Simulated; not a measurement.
# Quasiparticle gap of ReS2 (layers cut from the bulk crystal), part 3 of 3

Wanted: the gap of ReS2 (layers cut from the bulk crystal) with a many-body correction, and the time that it takes.

PBE, then G0W0 on it, plane waves, PAW. Known limits of the many-body steps: finite bands, screening cutoff and k mesh; no spin-orbit coupling in G0W0; no spin polarisation; screening cutoff under 40 eV in some runs.

So far. Step 3 (The PBE band structure): Over mesh and path the gap is 1.450 eV, from k = (0.133, 0.067, 0.000) to k = Γ. The least direct gap found is 1.470 eV, at k = Γ. On the 3×3×1 mesh alone the same run gives 1.470 eV, so that mesh misses an edge of PBE: 1.470 − 1.450 = +0.020 eV. The program's warnings for this run: structure snapped to symmetry. Step 4 (G0W0 on the 3×3×1 mesh): Over all 5 irreducible mesh points the G0W0 gap is 2.259 eV, direct, at k = Γ. The PBE gap of this run on the mesh is 1.470 eV.

In doubt: masses and optical values from hybrid runs of this build are listed as unsure (in some of the runs), which bears on the screening that GW takes from such a start.

## (5) Spin-orbit coupling in PBE

This run has two-component orbitals with spin-orbit coupling.

This step: DFT, PBE with spin-orbit coupling, plane waves, PAW; PAW set soft_1.

input.yaml

```yaml
crystal:
  lattice:
    - [6.357665358, -0.0033767566, 0.0]
    - [3.1190911668, 5.6574047747, 0.0]
    - [0.0, 0.0, 30.2]
  atoms:
    - { symbol: S, position: [0.3582683423, 0.7692635597, 0.4419683551] }
    - { symbol: S, position: [0.8957908131, 0.7245980455, 0.4478436951] }
    - { symbol: S, position: [0.8586218764, 0.263152861, 0.4549781109] }
    - { symbol: S, position: [0.395811389, 0.2329638561, 0.4604979268] }
    - { symbol: Re, position: [0.6518401096, 0.6405335474, 0.4982297783] }
    - { symbol: Re, position: [0.2240202838, 0.6145324422, 0.4995560248] }
    - { symbol: Re, position: [0.2011098174, 0.042763961, 0.5004439227] }
    - { symbol: Re, position: [0.7732895946, 0.0167629048, 0.5017704558] }
    - { symbol: S, position: [0.0293191229, 0.4243345861, 0.5395020861] }
    - { symbol: S, position: [0.5665070909, 0.3941453228, 0.5450222655] }
    - { symbol: S, position: [0.5293389274, 0.9327025765, 0.552156292] }
    - { symbol: S, position: [0.0668624227, 0.8880363369, 0.5580316449] }
  periodic: [true, true, false]
kpoints:
  mp_grid: { grid: [6, 6, 1] }
  band_path:
    path:
      - [0, 0, 0]
      - [0.5, 0, 0]
      - [0.6666666666667, 0.3333333333333, 0]
      - [0, 0, 0]
    npoints: 10
hamiltonian:
  xc: pbe
  pseudopotentials: { kind: paw_fr, paw: { folder: soft_1 } }
scf:
  occupations: { method: fixed }
  n_extra_bands: 16
magnetization:
  noncollinear: true
  spin_orbit: true
output:
  eigenvalues: true
  forces: true
  stress: true
```

On the command line:

```sh
$ dft run input.yaml --threads 3 --pin off --max-ram 92160MiB --backend cuda --events-out ev --progress --plain --runs-dir out --devices 1 --max-vram 13GiB
```

Numbers of over 12 decimals in the logs are rounded to 6 here.

The program printed:

```text
[...]
GPUs: using 1 of 1 available (devices: 1).
[...]
non-collinear run that drives no moment, with spin-orbit: no starting moment large enough to seed its density (crystal.atoms[].spin), no starting occupations that ask for one, no magnetisation constraint and no magnetic field, so the semilocal B_xc is pinned to zero
[...]
GPU FFT provider: cuFFT
GPU libraries: cuBLAS 13.8.2, cuFFT 12.4.0, cuSOLVER 12.3.4
Crystal: 12 atoms, lattice volume = 1086.548 Å³
Basis set: ecut = 420 eV, 21233 PW (Γ), exchange–correlation on 90×90×432 points (8 copies of the dense FFT grid, shifted against one another)
Bands: 124, of which v1, the nominal top of the filled ones, is band 108 counted from 1 (107 counted from 0)
Symmetry: 2 space group operations + 2 with time reversal
[...]
k-points: 20 of 36
Projection manifold: j_resolved (fully-relativistic pseudo-atomic orbitals)
[...]
GPU buffer pool allocated for 437400 grid points (all kernels)
[...]
SCF iter   1: F=—  HF=-50809.600790 eV  |F-HF|=—  |Δ(HF+E_count)|=         —  Δρ=2.15e-2  dr2=5.01e0  dr2_m=0.00e0 (ungated)  ethr=3.10e-3  |M|=0.00e0 ∫|m|=0.00e0 μB  |m|>n=0.0e0 m-floor=0.0e0 τ_xc=0.0e0  β_m=0.30  ⟨swp⟩=7.0  Hψ=8078  notcnv=0  defer=208
[...]
spin=Noncollinear: Resta preconditioning applied to the charge; magnetization (m_x, m_y, m_z) channels mix plain (no charge-response kernel on spin).
[...]
site 10: m = (+0.0000, +0.0000, +0.0000) μB, |m| = 0.0000 μB  (R = 0.96 Å)
  site 11: m = (+0.0000, +0.0000, +0.0000) μB, |m| = 0.0000 μB  (R = 0.97 Å)
Free energy (F): -50808.154820 eV
[...]
Internal energy: -50808.154820 eV  (E = F + TS)
E sigma→0 (E₀):  -50808.154820 eV
Fermi energy:    -5.713294 eV
[...]
--- Forces (eV/Å), atoms counted from 1 ---
  atom   1  S      0.00037124     0.00706010    -0.12468307
  atom   2  S      0.00306040    -0.01153740    -0.10693844
  atom   3  S      0.00304172     0.00249998    -0.08959493
  atom   4  S     -0.00137505    -0.00150480    -0.05952333
  atom   5  Re    -0.02481115    -0.00187094    -0.02027879
  atom   6  Re     0.02569249    -0.00069143    -0.00293508
  atom   7  Re    -0.02569249     0.00069143     0.00293508
  atom   8  Re     0.02481115     0.00187094     0.02027879
  atom   9  S      0.00137505     0.00150480     0.05952333
  atom  10  S     -0.00304172    -0.00249998     0.08959493
  atom  11  S     -0.00306040     0.01153740     0.10693844
  atom  12  S     -0.00037124    -0.00706010     0.12468307
  max |Σ_I F_I| component: 2.78e-17 eV/Å
--- 2D stress c σ (N/m, compression-positive) ---
        1.645431      -0.014927       0.000000
       -0.014927       1.633523       0.000000
        0.000000       0.000000       0.000000
  P = ½ c Tr σ = 1.6395 N/m
--- Band table (eV; the first three rows and the last of 20) ---
  k-point 0: bands = [... 104 lower, -6.0157, -6.0157, -5.7133, -5.7133, -4.3647, -4.3647, -3.7817, -3.7817, ... 12 higher]
  k-point 1: bands = [... 104 lower, -5.9647, -5.9647, -5.7342, -5.7342, -4.2582, -4.2582, -3.7870, -3.7870, ... 12 higher]
  k-point 2: bands = [... 104 lower, -6.0255, -6.0255, -5.7372, -5.7372, -4.1232, -4.1232, -3.8100, -3.8100, ... 12 higher]
  k-point 19: bands = [... 104 lower, -6.2131, -6.2131, -6.0646, -6.0646, -4.0915, -4.0915, -3.8423, -3.8423, ... 12 higher]
[key lines of the parts left out:]
SCF converged after 11 iterations
Magnetization: |M| = 0.0000 μB,  M = (+0.0000, +0.0000, +0.0000) μB
```

Wall time 25 s (1 × NVIDIA H100 80GB HBM3 (shared by 6 runs) with 3 threads of AMD EPYC 7R13 (Zen 3), shared host); peak memory 4 GiB.

Numbers from this step:

```yaml
filled_bands: 108
gap: 1.345 eV
valence_top_at: k = (0.067, 0.033, 0.000)
conduction_bottom_at: Γ
least_direct_gap: 1.349 eV
cell_height: 30.2 Å
thickness_between_outer_atoms: 3.505 Å
ionisation_potential_top_face: 5.710 eV
electron_affinity_top_face: 4.365 eV
```

Over mesh and path the gap is 1.345 eV, from k = (0.067, 0.033, 0.000) to k = Γ. The least direct gap found is 1.349 eV, at k = Γ. On the 6×6×1 mesh alone the same run gives 1.349 eV, so that mesh misses an edge of PBE+SOC: 1.349 − 1.345 = +0.004 eV. PBE+SOC against PBE: 1.345 − 1.450 = −0.105 eV. The runs also differ in mesh (3×3×1 and 6×6×1), and the valence top lies at another k point, so how much of this comes from spin-orbit coupling alone is not known. The program's warnings for this run: structure snapped to symmetry.

## (6) The runs together

Each gap is the least one over the points named; times are wall times on shared hosts, not benchmarks. A G0W0 time includes the run's own self-consistent start. Rows marked * are further runs, not shown as steps, whose inputs differ from the G0W0 step on the same start in the columns given; solver thresholds can differ too.

```
    level   mesh       files, cutoff  bands summed, screening                          points  gap (eV)            valence top  conduction bottom  least direct gap (eV)     time
      PBE  3×3×1  soft_1 PAW, 420 eV                        -                   mesh and path     1.450  (0.133, 0.067, 0.000)                  Γ                  1.470     10 s
  PBE+SOC  6×6×1  soft_1 PAW, 420 eV                        -                   mesh and path     1.345  (0.067, 0.033, 0.000)                  Γ                  1.349     25 s
G0W0@PBE*  3×3×1  soft_1 PAW, 420 eV             317, 22.5 eV   all 5 irreducible mesh points     2.177                      Γ                  Γ                  2.177     24 s
G0W0@PBE*  3×3×1  soft_1 PAW, 420 eV               798, 45 eV   all 5 irreducible mesh points     2.237                      Γ                  Γ                  2.237     38 s
 G0W0@PBE  3×3×1  soft_1 PAW, 420 eV              1656, 75 eV   all 5 irreducible mesh points     2.259                      Γ                  Γ                  2.259     83 s
G0W0@PBE*  6×6×1  soft_1 PAW, 420 eV               798, 45 eV  all 20 irreducible mesh points     2.242  (0.167, 0.167, 0.000)                  Γ                  2.257  4.9 min
```

## (7) Results

```
PBE gap over mesh and path                        : 1.450 eV, from k = (0.133, 0.067, 0.000) to k = Γ
G0W0@PBE gap over all 5 irreducible mesh points   : 2.259 eV, direct, at k = Γ
PBE+SOC gap over mesh and path                    : 1.345 eV
estimated limit in bands and cutoff, on this mesh : 2.279 eV
GW settings                                       : 3×3×1 mesh, 1602 empty bands, screening to 75 eV, PAW set soft_1 files
known limits                                      : finite bands, screening cutoff and k mesh; no spin-orbit coupling in G0W0; no spin polarisation; screening cutoff under 40 eV in some runs
```

**Reading.** Over all 5 irreducible mesh points the G0W0 gap is 2.259 eV, direct, at k = Γ. The PBE gap of this run on the mesh is 1.470 eV. The two states that bound the G0W0 gap lie that far apart at the start, so the correction of the gap is 2.259 − 1.470 = +0.789 eV. The valence state moves by −5.964 − (−5.795) = −0.169 eV and the conduction state by −3.705 − (−4.325) = +0.620 eV, on the run's own scale; with 317 bands the edge states move by +0.465 and +1.173 eV, so the split between the edges depends on the bands and cutoff. Over mesh and path, PBE puts the valence top at k = (0.133, 0.067, 0.000), where no G0W0 correction was computed. The G0W0 gap over the whole zone is therefore not known from this run; at its settings it can only be equal to or under the 2.259 eV found, and no correction is carried over from another point. For the start itself the gap is 1.450 eV over mesh and path and 1.470 eV on the mesh of the G0W0 run. From 317 bands and 22.5 eV to 1656 bands and 75 eV the gap moves by 2.259 − 2.177 = +0.082 eV (rung by rung 2.177, 2.237, 2.259 eV); bands and screening cutoff rise together, so their parts are not told apart. A line in one over the bands through the two highest rungs gives 2.259 + (2.259 − 2.237) × 798 / (1656 − 798) = 2.279 eV, and through the pair below 2.237 + (2.237 − 2.177) × 317 / (798 − 317) = 2.277 eV. The two agree within 0.03 eV and the same two states bound the gap in each rung, so 2.279 eV is taken as an estimate of the limit on this mesh. With the 6×6×1 mesh in place of the 3×3×1 mesh and all else as in the G0W0@PBE row with 798 bands, the gap differs by 2.242 − 2.237 = +0.005 eV, and that of the start by 1.455 − 1.470 = −0.015 eV; an edge lies at another k point, so this need not be the shift of one pair of states. G0W0 on other starts in this series, not shown as steps and not all at these settings: 2.575 eV on HSE06 (3×3×1, soft_1 PAW, 798 bands, 45 eV). PBE+SOC against PBE: 1.345 − 1.450 = −0.105 eV. The runs also differ in mesh (3×3×1 and 6×6×1), and the valence top lies at another k point, so how much of this comes from spin-orbit coupling alone is not known. What spin-orbit coupling does to the G0W0 levels was not computed, so no sum with the G0W0 gap is formed. For the G0W0 step: the program's warnings for this run: structure snapped to symmetry. For the further run with 317 bands on the 3×3×1 mesh, the program warns: structure snapped to symmetry. For the further run with 798 bands on the 3×3×1 mesh, the program warns: structure snapped to symmetry. For the further run with 798 bands on the 6×6×1 mesh, the program warns: structure snapped to symmetry. The G0W0 runs are scalar-relativistic. The runs have no spin polarisation, and the cell holds Re; whether a magnetic state lies lower is not shown here. Where d states form a band edge, one-shot GW is known to depend on its start; the orbital character of the edges was not analysed here. G0W0 is shown with one set of atomic data (soft_1 PAW), so the error from the files is not known here. A screening cutoff under 40 eV is crude: G0W0@PBE with 317 bands at 22.5 eV.

[Paths, hosts, dates, memory and timing lines, banners, echoed tables and standing remarks are left out of the program output.]

[Logs are printed without paths, hosts, clocks, repeated set-up lines and the standing remarks that a program may print on its own settings, such as how far it seeks lower states.]

[Runs of the session that timed out or met a known fault of the program may be left out.]

[Cells called generated may have been cut or substituted from an entry of the Crystallography Open Database or the Materials Project.]

[Hosts, paths, dates, database ids (printed as entryN), source tags and the programs' standing remarks are cut or masked in the printed files.]
